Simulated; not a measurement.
**Charge state 0 of Co_B in BP (F-43m)**

One charge state (0) of a substitutional impurity in BP (F-43m), run in a cell of 54 host atoms with 1 B taken out and 1 Co put in.

Program: an electronic-structure code. Level of theory: plane-wave PAW DFT, r2SCAN; relaxation and single points of a defect supercell. Results are calculated unless marked as measured.

### 1. Set-up

The cell holds 54 atoms: 26 B, 27 P and 1 Co. Cell: a = 9.623 Å, b = 9.623 Å, c = 9.623 Å, α = 60.0°, β = 60.0°, γ = 60.0°. It derives from BP (space group F-43m). Nearest the centre at fractional (0.667, 0.333, 0.667): Co47 at 0.00 Å, P22 at 1.96 Å, P40 at 1.96 Å, P24 at 1.96 Å, P28 at 1.96 Å, B41 at 3.21 Å, B35 at 3.21 Å, B29 at 3.21 Å.

Screening for the image-charge correction: ε∞ = 9.31, ε0 = 9.42, computed on the host (DFPT, PBEsol, on the r2SCAN cell), and a cell off the functional's own equilibrium shifts the ionic part.

The cell's shortest repeat is 9.6 Å.

The run is spin-polarised, with the moment locked to 4 μB.

### 2. Relaxing the atoms, r2SCAN

Each atom starts 0.05 Å or so off its site in a random direction: a symmetric start keeps its symmetry, and would miss off-centre moves and Jahn–Teller distortions. Forces are taken on a 2×2×2 shifted mesh. The moment is locked at 4 μB to get this spin state; other moments, where tried, are runs of their own.

The input, q0_M4.relax/input.yaml:

```yaml
crystal:
  lattice:
    - [0.0, 6.80455623, 6.80455623]
    - [6.80455623, 0.0, 6.80455623]
    - [6.80455623, 6.80455623, 0.0]
  atoms:
    - { symbol: B, position: [0.0, 0.0, 0.0] }
    - { symbol: P, position: [0.25, 0.25, 0.25] }
    - { symbol: B, position: [0.0, 0.0, 0.33333333] }
    - { symbol: P, position: [0.25, 0.25, 0.58333333] }
    - { symbol: B, position: [0.0, 0.0, 0.66666667] }
    - { symbol: P, position: [0.25, 0.25, 0.91666667] }
    - { symbol: B, position: [0.0, 0.33333333, 0.0] }
    - { symbol: P, position: [0.25, 0.58333333, 0.25] }
    - { symbol: B, position: [0.0, 0.33333333, 0.33333333] }
    - { symbol: P, position: [0.25, 0.58333333, 0.58333333] }
    - { symbol: B, position: [0.0, 0.33333333, 0.66666667] }
    - { symbol: P, position: [0.25, 0.58333333, 0.91666667] }
    - { symbol: B, position: [0.0, 0.66666667, 0.0] }
    - { symbol: P, position: [0.25, 0.91666667, 0.25] }
    - { symbol: B, position: [0.0, 0.66666667, 0.33333333] }
    - { symbol: P, position: [0.25, 0.91666667, 0.58333333] }
    - { symbol: B, position: [0.0, 0.66666667, 0.66666667] }
    - { symbol: P, position: [0.25, 0.91666667, 0.91666667] }
    - { symbol: B, position: [0.33333333, 0.0, 0.0] }
    - { symbol: P, position: [0.58333333, 0.25, 0.25] }
    - { symbol: B, position: [0.33333333, 0.0, 0.33333333] }
    - { symbol: P, position: [0.58333333, 0.25, 0.58333333] }
    - { symbol: B, position: [0.33333333, 0.0, 0.66666667] }
    - { symbol: P, position: [0.58333333, 0.25, 0.91666667] }
    - { symbol: B, position: [0.33333333, 0.33333333, 0.0] }
    - { symbol: P, position: [0.58333333, 0.58333333, 0.25] }
    - { symbol: B, position: [0.33333333, 0.33333333, 0.33333333] }
    - { symbol: P, position: [0.58333333, 0.58333333, 0.58333333] }
    - { symbol: B, position: [0.33333333, 0.33333333, 0.66666667] }
    - { symbol: P, position: [0.58333333, 0.58333333, 0.91666667] }
    - { symbol: B, position: [0.33333333, 0.66666667, 0.0] }
    - { symbol: P, position: [0.58333333, 0.91666667, 0.25] }
    - { symbol: B, position: [0.33333333, 0.66666667, 0.33333333] }
    - { symbol: P, position: [0.58333333, 0.91666667, 0.58333333] }
    - { symbol: B, position: [0.33333333, 0.66666667, 0.66666667] }
    - { symbol: P, position: [0.58333333, 0.91666667, 0.91666667] }
    - { symbol: B, position: [0.66666667, 0.0, 0.0] }
    - { symbol: P, position: [0.91666667, 0.25, 0.25] }
    - { symbol: B, position: [0.66666667, 0.0, 0.33333333] }
    - { symbol: P, position: [0.91666667, 0.25, 0.58333333] }
    - { symbol: B, position: [0.66666667, 0.0, 0.66666667] }
    - { symbol: P, position: [0.91666667, 0.25, 0.91666667] }
    - { symbol: B, position: [0.66666667, 0.33333333, 0.0] }
    - { symbol: P, position: [0.91666667, 0.58333333, 0.25] }
    - { symbol: B, position: [0.66666667, 0.33333333, 0.33333333] }
    - { symbol: P, position: [0.91666667, 0.58333333, 0.58333333] }
    - { symbol: Co, position: [0.66666667, 0.33333333, 0.66666667], spin: 4.0 }
    - { symbol: P, position: [0.91666667, 0.58333333, 0.91666667] }
    - { symbol: B, position: [0.66666667, 0.66666667, 0.0] }
    - { symbol: P, position: [0.91666667, 0.91666667, 0.25] }
    - { symbol: B, position: [0.66666667, 0.66666667, 0.33333333] }
    - { symbol: P, position: [0.91666667, 0.91666667, 0.58333333] }
    - { symbol: B, position: [0.66666667, 0.66666667, 0.66666667] }
    - { symbol: P, position: [0.91666667, 0.91666667, 0.91666667] }
  host:
    repeats: [3, 3, 3]
    atoms:
      - { symbol: B, position: [0.0, 0.0, 0.0] }
      - { symbol: P, position: [0.75, 0.75, 0.75] }
basis:
  ecutwfc: 500
  xc_grid: 2
hamiltonian:
  xc: r2scan
  pseudopotentials: { kind: paw, paw: { folder: soft_1 } }
kpoints:
  mp_grid: { grid: [2, 2, 2], shift: [0.5, 0.5, 0.5] }
magnetization:
  spin_polarized: true
  initial_magnetization: 4
  spin_locking: { lock_magnetization: hard }
scf:
  occupations: { method: fixed }
  max_iter: 80
output:
  forces: true
  charged_corrections:
    epsilon: 9.31
    static_epsilon: 9.42
    defect_position: [0.666667, 0.333333, 0.666667]
relax:
  f_tol: 0.02
  max_steps: 80
  random_displacement: { amplitude: 0.05, seed: 3927 }
checkpoint:
  write: "../q0_M4.relax.run"
  compress: false
  write_wavefunctions: true
  write_every: 100000
```

Launch:

```bash
$ dft run input.yaml --threads 4 --pin off --max-ram 7536MiB --backend cpu --events-out ev --progress --plain --runs-dir out
```

Numbers of over 12 decimals in the logs are rounded to 6 here.

Output:

```text
[... repeated set-up lines and file paths are left out, and long positions are rounded to six places ...]
Warning: This run holds its total moment fixed (magnetization.spin_locking.lock_magnetization: hard) and mixes its density by anderson or broyden (scf.mixing.algorithm, typed or taken by auto). [...]
Engine: dft, aarch64-unknown-linux-gnu
Pseudopotentials: kind: paw
Pseudopotential: B, paw, valence charge 3, recommended cutoff 500 eV (meta_gga), soft_1/B.paw
Pseudopotential: P, paw, valence charge 5, recommended cutoff 500 eV (meta_gga), soft_1/P.paw
Pseudopotential: Co, paw, valence charge 17, recommended cutoff 500 eV (meta_gga), soft_1/Co.paw
Functional definition: r2SCAN
  parameter k0 = 0.174
  parameter k1 = 0.065
  parameter a1 = 4.9479
  exchange = r2scan_x(k0 = k0, k1 = k1, a1 = a1)
  correlation = r2scan_c
Crystal: 54 atoms, lattice volume = 630.129 Å³
Basis set: ecut = 500 eV, 16049 PW (Γ), exchange–correlation on 144×144×144 points (8 copies of the dense FFT grid, shifted against one another)
Bands: 171, of which v1, the nominal top of the filled ones, is band 115 counted from 1 (114 counted from 0)
Symmetry: 1 space group operations
k-points: 4 of 8 (time reversal used)
Non-local potential: B, projectors of the file, l = 0: 2, l = 1: 2, l = 2: 1
Non-local potential: P, projectors of the file, l = 0: 2, l = 1: 2, l = 2: 1
Non-local potential: Co, projectors of the file, l = 0: 3, l = 1: 2, l = 2: 3, l = 3: 1
PAW form: soft (Blöchl's): semilocal exchange-correlation on the pseudo side does not see the compensation charge
PAW frozen core: B, regenerated for the run's functional (the file was generated under x = pbe(κ = 0.804, μ = 0.219515), c = pbe(β = 0.066725))
PAW frozen core: P, regenerated for the run's functional (the file was generated under x = pbe(κ = 0.804, μ = 0.219515), c = pbe(β = 0.066725))
PAW frozen core: Co, regenerated for the run's functional (the file was generated under x = pbe(κ = 0.804, μ = 0.219515), c = pbe(β = 0.066725))
PAW one-centre angular grid: B, 302 points (default); XC on 223 of its mesh's 2233 points in the sphere
PAW one-centre angular grid: P, 302 points (default); XC on 160 Gauss nodes
PAW one-centre angular grid: Co, 590 points (default); XC on 160 Gauss nodes
Initial density: superposition of atomic densities (chi_scale 0.1, normalization cell)
Starting moments: Σ|m| = 4 μB on 1 of 54 sites
Initial wavefunctions: pseudopotential atomic-orbital guess
Functional: x = r2scan, c = r2scan; τ floored in thin density (d = 2e-4 eV/Å³)
SCF iter   1: F=—  HF=-29727.279779 eV  |F-HF|=—  |Δ(HF+E_count)|=         —  Δρ=6.61e-2 (↑4.96e-2 ↓6.61e-2)  dr2=5.33e1  dr2_τ=1.47e0  dr2_m=8.64e0  M=4.000 μB ∫|m|=4.001 μB  β_m=1.20  ethr=3.10e-3  ⟨swp⟩=5.8  Hψ=5039  notcnv=0  defer=395
preconditioner: auto → Resta (q_TF=auto, 2.306 Å⁻¹)  ε∞=4.7  [insulator: Δε(μ)=0.152 eV  Ē_g=11.508 eV  n_scr=136 (ndim 8)  ℏωp=22.0 eV  f_vac=0.000  ε∞_Penn≈4.7]
spin=Collinear: Resta preconditioning applied to the charge; magnetization (m = ρ↑ − ρ↓) channel mixes plain (no charge-response kernel on spin).
SCF iter   2: F=—  HF=-29719.205790 eV  |F-HF|=—  |Δ(HF+E_count)|=    8.07e0  Δρ=4.32e-2 (↑2.95e-2 ↓4.32e-2)  dr2=2.53e1  dr2_τ=7.67e-2  dr2_m=1.70e0  M=4.000 μB ∫|m|=4.127 μB  β_m=1.20  ethr=3.10e-3  ⟨swp⟩=3.5  Hψ=2426  notcnv=0  defer=424  κ⁻¹=1.0e0(r=1)
SCF iter   3: F=—  HF=-29720.860050 eV  |F-HF|=—  |Δ(HF+E_count)|=    1.65e0  Δρ=3.84e-2 (↑2.19e-2 ↓3.84e-2)  dr2=1.92e1  dr2_τ=4.41e-2  dr2_m=1.47e0  M=4.000 μB ∫|m|=4.041 μB  β_m=1.20  ethr=3.10e-3  ⟨swp⟩=3.0  Hψ=2078  notcnv=0  defer=406  κ⁻¹=1.2e-1(r=2)
SCF iter   4: F=—  HF=-29719.188780 eV  |F-HF|=—  |Δ(HF+E_count)|=    1.67e0  Δρ=1.16e-2 (↑1.05e-2 ↓1.16e-2)  dr2=2.60e0  dr2_τ=1.21e-2  dr2_m=9.34e-3  M=4.000 μB ∫|m|=4.092 μB  β_m=1.20  ethr=3.10e-3  ⟨swp⟩=3.5  Hψ=2587  notcnv=0  defer=420  κ⁻¹=3.6e-2(r=3)
SCF iter   5: F=—  HF=-29719.244713 eV  |F-HF|=—  |Δ(HF+E_count)|=   5.59e-2  Δρ=7.69e-3 (↑4.74e-3 ↓7.69e-3)  dr2=9.58e-1  dr2_τ=2.07e-3  dr2_m=4.99e-2  M=4.000 μB ∫|m|=4.046 μB  β_m=1.20  ethr=1.13e-3  ⟨swp⟩=2.5  Hψ=1692  notcnv=0  defer=429  κ⁻¹=2.1e-3(r=4)
SCF iter   6: F=—  HF=-29719.305392 eV  |F-HF|=—  |Δ(HF+E_count)|=   6.07e-2  Δρ=3.49e-3 (↑1.87e-3 ↓3.49e-3)  dr2=1.37e-1  dr2_τ=5.86e-4  dr2_m=8.36e-3  M=4.000 μB ∫|m|=4.048 μB  β_m=1.20  ethr=4.16e-4  ⟨swp⟩=2.5  Hψ=1740  notcnv=0  defer=431  κ⁻¹=7.0e-4(r=5)
SCF iter   7: F=—  HF=-29719.356886 eV  |F-HF|=—  |Δ(HF+E_count)|=   5.15e-2  Δρ=8.13e-4 (↑8.13e-4 ↓7.45e-4)  dr2=8.28e-3  dr2_τ=2.12e-4  dr2_m=9.03e-5  M=4.000 μB ∫|m|=4.047 μB  β_m=1.20  ethr=5.97e-5  ⟨swp⟩=2.5  Hψ=2076  notcnv=0  defer=432  κ⁻¹=3.7e-5(r=6)
SCF iter   8: F=—  HF=-29719.365858 eV  |F-HF|=—  |Δ(HF+E_count)|=   8.97e-3  Δρ=5.05e-4 (↑5.05e-4 ↓4.64e-4)  dr2=3.12e-3  dr2_τ=5.87e-5  dr2_m=4.30e-5  M=4.000 μB ∫|m|=4.049 μB  β_m=1.20  ethr=3.60e-6  ⟨swp⟩=2.1  Hψ=2166  notcnv=0  defer=432  κ⁻¹=1.4e-5(r=7)
SCF iter   9: F=—  HF=-29719.369736 eV  |F-HF|=—  |Δ(HF+E_count)|=   3.88e-3  Δρ=1.88e-4 (↑1.11e-4 ↓1.88e-4)  dr2=6.01e-4  dr2_τ=2.39e-6  dr2_m=2.87e-5  M=4.000 μB ∫|m|=4.048 μB  β_m=1.20  ethr=1.36e-6  ⟨swp⟩=2.1  Hψ=1908  notcnv=0  defer=432  κ⁻¹=1.9e-6(r=8)
SCF iter  10: F=—  HF=-29719.370157 eV  |F-HF|=—  |Δ(HF+E_count)|=   4.20e-4  Δρ=1.42e-4 (↑4.69e-5 ↓1.42e-4)  dr2=2.31e-4  dr2_τ=4.88e-7  dr2_m=3.08e-5  M=4.000 μB ∫|m|=4.048 μB  β_m=1.20  ethr=2.61e-7  ⟨swp⟩=2.0  Hψ=1890  notcnv=0  defer=432  κ⁻¹=1.0e-6(r=8)
SCF iter  11: F=—  HF=-29719.370207 eV  |F-HF|=—  |Δ(HF+E_count)|=   5.04e-5  Δρ=6.22e-5 (↑1.92e-5 ↓6.22e-5)  dr2=3.73e-5  dr2_τ=3.35e-7  dr2_m=5.45e-6  M=4.000 μB ∫|m|=4.047 μB  β_m=1.20  ethr=1.00e-7  ⟨swp⟩=2.4  Hψ=1898  notcnv=0  defer=432  κ⁻¹=3.9e-7(r=8)
SCF iter  12: F=—  HF=-29719.370211 eV  |F-HF|=—  |Δ(HF+E_count)|=   4.00e-6  Δρ=3.69e-5 (↑1.24e-5 ↓3.69e-5)  dr2=1.51e-5  dr2_τ=8.96e-8  dr2_m=1.16e-6  M=4.000 μB ∫|m|=4.048 μB  β_m=1.20  ethr=4.35e-9  ⟨swp⟩=4.5  Hψ=4195  notcnv=0  κ⁻¹=2.6e-7(r=8)
SCF iter  13: F=-29719.370217 eV  HF=-29719.370215 eV  |F-HF|=1.47e-6  |Δ(HF+E_count)|=   4.27e-6  Δρ=1.34e-5 (↑5.78e-6 ↓1.34e-5)  dr2=1.34e-6  dr2_τ=1.47e-8  dr2_m=3.38e-7  M=4.000 μB ∫|m|=4.048 μB  ethr=4.35e-9  ⟨swp⟩=3.9  Hψ=3426  notcnv=0
SCF 1 converged in 13 iterations: F = -29719.370217 eV  dr2 = 1.34e-6
  greatest PAW one-centre occupation: 1.002 electrons in one spin orbital (limit 2), on the Co atom at site 46 (counted from 0), in its partial waves of l = 1
[...]
SCF iter   3: F=—  HF=-29721.703368 eV  |F-HF|=—  |Δ(HF+E_count)|=   4.76e-7  Δρ=2.70e-5 (↑1.58e-5 ↓2.70e-5)  dr2=7.86e-6  dr2_τ=1.91e-8  dr2_m=5.39e-7  M=4.000 μB ∫|m|=4.039 μB  β_m=1.20  ethr=4.47e-9  ⟨swp⟩=2.0  Hψ=1886  notcnv=0  defer=412  κ⁻¹=2.2e-1(r=2)
SCF iter   4: F=—  HF=-29721.703367 eV  |F-HF|=—  |Δ(HF+E_count)|=   2.03e-7  Δρ=1.71e-5 (↑1.21e-5 ↓1.71e-5)  dr2=2.62e-6  dr2_τ=1.11e-8  dr2_m=1.56e-7  M=4.000 μB ∫|m|=4.039 μB  β_m=1.20  ethr=3.42e-9  ⟨swp⟩=2.0  Hψ=1594  notcnv=0  defer=412  κ⁻¹=7.0e-2(r=3)
SCF iter   5: F=—  HF=-29721.703368 eV  |F-HF|=—  |Δ(HF+E_count)|=   8.97e-7  Δρ=1.21e-5 (↑8.12e-6 ↓1.21e-5)  dr2=7.28e-7  dr2_τ=5.53e-9  dr2_m=3.94e-8  M=4.000 μB ∫|m|=4.039 μB  β_m=1.20  ethr=1.14e-9  ⟨swp⟩=2.4  Hψ=1899  notcnv=0  defer=412  κ⁻¹=5.5e-3(r=4)
SCF iter   6: F=—  HF=-29721.703369 eV  |F-HF|=—  |Δ(HF+E_count)|=   8.47e-7  Δρ=1.09e-5 (↑6.92e-6 ↓1.09e-5)  dr2=5.42e-7  dr2_τ=4.04e-9  dr2_m=2.55e-8  M=4.000 μB ∫|m|=4.039 μB  β_m=1.20  ethr=3.17e-10  ⟨swp⟩=2.1  Hψ=1897  notcnv=0  defer=412  κ⁻¹=1.3e-3(r=5)
SCF iter   7: F=—  HF=-29721.703371 eV  |F-HF|=—  |Δ(HF+E_count)|=   1.40e-6  Δρ=9.86e-6 (↑5.81e-6 ↓9.86e-6)  dr2=4.49e-7  dr2_τ=2.84e-9  dr2_m=2.62e-8  M=4.000 μB ∫|m|=4.039 μB  β_m=1.20  ethr=2.36e-10  ⟨swp⟩=2.5  Hψ=1902  notcnv=0  defer=412  κ⁻¹=2.7e-4(r=6)
SCF iter   8: F=—  HF=-29721.703373 eV  |F-HF|=—  |Δ(HF+E_count)|=   2.16e-6  Δρ=8.90e-6 (↑4.95e-6 ↓8.90e-6)  dr2=3.57e-7  dr2_τ=2.15e-9  dr2_m=2.39e-8  M=4.000 μB ∫|m|=4.039 μB  β_m=1.20  ethr=1.95e-10  ⟨swp⟩=3.0  Hψ=2427  notcnv=0  defer=412  κ⁻¹=1.7e-4(r=7)
SCF iter   9: F=—  HF=-29721.703375 eV  |F-HF|=—  |Δ(HF+E_count)|=   2.47e-6  Δρ=8.10e-6 (↑4.50e-6 ↓8.10e-6)  dr2=3.09e-7  dr2_τ=1.72e-9  dr2_m=2.05e-8  M=4.000 μB ∫|m|=4.039 μB  β_m=1.20  ethr=1.55e-10  ⟨swp⟩=3.5  Hψ=2821  notcnv=0  defer=412  κ⁻¹=1.2e-4(r=8)
SCF iter  10: F=—  HF=-29721.703380 eV  |F-HF|=—  |Δ(HF+E_count)|=   4.51e-6  Δρ=6.11e-6 (↑3.89e-6 ↓6.11e-6)  dr2=2.31e-7  dr2_τ=1.01e-9  dr2_m=9.35e-9  M=4.000 μB ∫|m|=4.039 μB  β_m=1.20  ethr=1.34e-10  ⟨swp⟩=4.4  Hψ=3008  notcnv=0  defer=413  κ⁻¹=4.5e-5(r=8)
SCF iter  11: F=-29721.703383 eV  HF=-29721.703383 eV  |F-HF|=6.35e-8  |Δ(HF+E_count)|=   3.05e-6  Δρ=2.52e-6 (↑1.81e-6 ↓2.52e-6)  dr2=5.87e-8  dr2_τ=2.41e-10  dr2_m=2.10e-9  M=4.000 μB ∫|m|=4.039 μB  ethr=4.35e-11  ⟨swp⟩=3.0  Hψ=5711  notcnv=0
SCF 11 converged in 11 iterations: F = -29721.703383 eV  dr2 = 5.87e-8
relax step  11: F+E_penalty+E_count = -29721.70338285 eV  Δ(F+E_penalty+E_count) = -5.217e-6 eV  max|allowed force component| = 1.800e-3 eV/Å  Δτ_max = 0.0007 Å  (11 SCF iters, accepted)
NSCF: frozen V_eff on 4 k-points
the band table was solved once a step of the walk had ended and its energy, with any forces and stress, was formed, with the checks that follow a solve (8237 applications of the Hamiltonian). They found nothing against the state; [...]
iter 1 solved again at ethr=2.57e-11 eV; its pass at ethr=3.10e-3 eV (dr2=5.91e-8 eV) is discarded
SCF iter   1: F=—  HF=-29721.703383 eV  |F-HF|=—  |Δ(HF+E_count)|=         —  Δρ=2.52e-6 (↑1.81e-6 ↓2.52e-6)  dr2=5.87e-8  dr2_τ=2.41e-10  dr2_m=2.10e-9  M=4.000 μB ∫|m|=4.039 μB  β_m=1.20  ethr=2.57e-11  ⟨swp⟩=1.0  Hψ=3808  notcnv=0
SCF iter   2: F=-29721.703383 eV  HF=-29721.703383 eV  |F-HF|=4.99e-8  |Δ(HF+E_count)|=   4.28e-8  Δρ=2.85e-6 (↑1.55e-6 ↓2.85e-6)  dr2=4.66e-8  dr2_τ=2.07e-10  dr2_m=4.32e-9  M=4.000 μB ∫|m|=4.039 μB  ethr=2.55e-11  ⟨swp⟩=4.0  Hψ=3371  notcnv=0
SCF 12 converged in 2 iterations: F = -29721.703383 eV  dr2 = 4.66e-8
NSCF: frozen V_eff on 4 k-points
the band table was solved once a step of the walk had ended and its energy, with any forces and stress, was formed, with the checks that follow a solve (5148 applications of the Hamiltonian). They found nothing against the state; [...]
SCF converged after 2 iterations
Stability not checked: this state was not tested for a lower state beside it, because the mixer in use, unlike msr1, does not test its closes by its own steps (another_mixer; see scf.mixing.algorithm and scf.lower_state_search)
Magnetization: 4.0000 μB (117.0000 up, 113.0000 down)
Absolute magnetization: 4.0404 μB (∫|ρ↑−ρ↓|, with the PAW one-centre terms)
Spin contamination: 0.0298 ħ² per cell (⟨S²⟩ above its minimum at these occupations)
Per-site moments (μB) at R_I (Å): [(0.00572699, 0.808984), (0.024158, 0.800829), (0.00501507, 0.808804), [... 51 left out ...]
Free energy (F): -29721.703383 eV
Harris-Foulkes:  -29721.703383 eV  (|F-HF|=4.99e-8)
Internal energy: -29721.703383 eV  (E = F + TS)
E sigma→0 (E₀):  -29721.703383 eV
Fermi energy:    9.575871 (↑ 10.140267, ↓ 8.947863) eV
--- Per-component energies (eV) ---
  E_band       = 121.276809
  E_kinetic    = 3515.550054
  E_local      = -6595.697714  (includes V_loc(G=0)·N_el)
  E_nonlocal   = 1482.552460
  E_hartree    = 2735.297264
  E_xc         = -2800.126936
  E_vxc        = -3037.127074  (∫ρ·V_xc dr)
  E_paw        = -18937.455328  (= ΣΔE_a)
  E_vpaw       = -856.145493  (= ΣTr[D̂ρ^β])
  E_aug_tail   = -0.000068  (compensation charges beyond the density's cutoff)
  E_vtau       = 141.562105  (kinetic-family band-sum trace: ∫τ·v_τ [+ j·A + Jᵃ·Aᵃ] dr)
  E_ewald      = -9118.595670
  E_core_change = -3.227444  (= ΣΔE_core)
  E_smearing   = -0.000000  (= −TS)
  E_closure    = 0.000000  (closes the sum)
  Σ components = -29721.703383   (vs F -29721.703383, Δ=0.00e0)
--- Forces (eV/Å), atoms counted from 1 ---
  atom   1  B      0.00089466    -0.00064143     0.00010431
  atom   2  P     -0.00023839    -0.00018911    -0.00064750
  [... 19 atoms left out ...]
  atom  22  P     -0.00111774    -0.00041035    -0.00094790
  [... 1 atom left out ...]
  atom  24  P      0.00047881     0.00145057    -0.00178599
  atom  25  B      0.00029220    -0.00055974     0.00069676
  [... 2 atoms left out ...]
  atom  28  P      0.00011804    -0.00073569     0.00114035
  atom  29  B     -0.00002196    -0.00060956     0.00032795
  [... 5 atoms left out ...]
  atom  35  B     -0.00008823     0.00009804     0.00002997
  [... 4 atoms left out ...]
  atom  40  P     -0.00150966    -0.00020251     0.00076251
  atom  41  B      0.00064010    -0.00039322     0.00069754
  [... 3 atoms left out ...]
  atom  45  B      0.00035339    -0.00046041     0.00006364
  [... 1 atom left out ...]
  atom  47  Co     0.00052395    -0.00069093    -0.00007843
  [... 7 atoms left out ...]
  max |Σ_I F_I| component: 4.38e-3 eV/Å
--- Band table (eV; the first three rows and the last of 8) ---
  k-point 0 ↑: bands = ["-90.6772", "-52.7890", "-52.7631", "-52.0943", [... 163 left out ...] "15.7757", "16.0011", "16.0060", "16.0148"]
  k-point 1 ↑: bands = ["-90.6772", "-52.7890", "-52.7631", "-52.0943", [... 163 left out ...] "15.8021", "15.9878", "16.0324", "16.0522"]
  [... further k-points left out ...]
--- Relaxed structure (11 steps of the walk, 11 accepted, 0 SCFs on fresh bases) ---
  F+E_penalty+E_count = -29721.70338285 eV   max|allowed force component| = 1.800e-3 eV/Å
  atoms:
    - { symbol: B, position: [-0.000239, -0.000348, 0.001214] }
    - { symbol: P, position: [0.249476, 0.250401, 0.250523] }
    [... 19 atoms left out ...]
    - { symbol: P, position: [0.576689, 0.243370, 0.576624] }
    [... 1 atom left out ...]
    - { symbol: P, position: [0.577613, 0.244338, 0.935772] }
    - { symbol: B, position: [0.330704, 0.333372, 0.003441] }
    [... 2 atoms left out ...]
    - { symbol: P, position: [0.576117, 0.602029, 0.579271] }
    - { symbol: B, position: [0.330386, 0.333145, 0.667449] }
    [... 5 atoms left out ...]
    - { symbol: B, position: [0.330473, 0.670258, 0.667305] }
    [... 4 atoms left out ...]
    - { symbol: P, position: [0.935346, 0.242819, 0.579254] }
    - { symbol: B, position: [0.666447, -0.002934, 0.667442] }
    [... 3 atoms left out ...]
    - { symbol: B, position: [0.665900, 0.332593, 0.331400] }
    [... 1 atom left out ...]
    - { symbol: Co, position: [0.666036, 0.332715, 0.665802] }
    [... 7 atoms left out ...]
```

It took 14 min on 4 threads of Arm Neoverse V1, shared host; peak memory 3.8 GiB; 55 min of CPU time.

[end of part 1 of 2]

[Logs are printed without paths, hosts, clocks, repeated set-up lines and the standing remarks that a program may print on its own settings, such as how far it seeks lower states.]

[Hosts, paths, dates, database ids (printed as entryN), source tags and the programs' standing remarks are cut or masked in the printed files.]

[A defect's name tells the site on which it was built; relaxed atoms can leave that site.]

[For some hosts the program warned that the k-mesh of the response run may be too coarse for force constants and the static dielectric constant; such warnings are not shown here.]
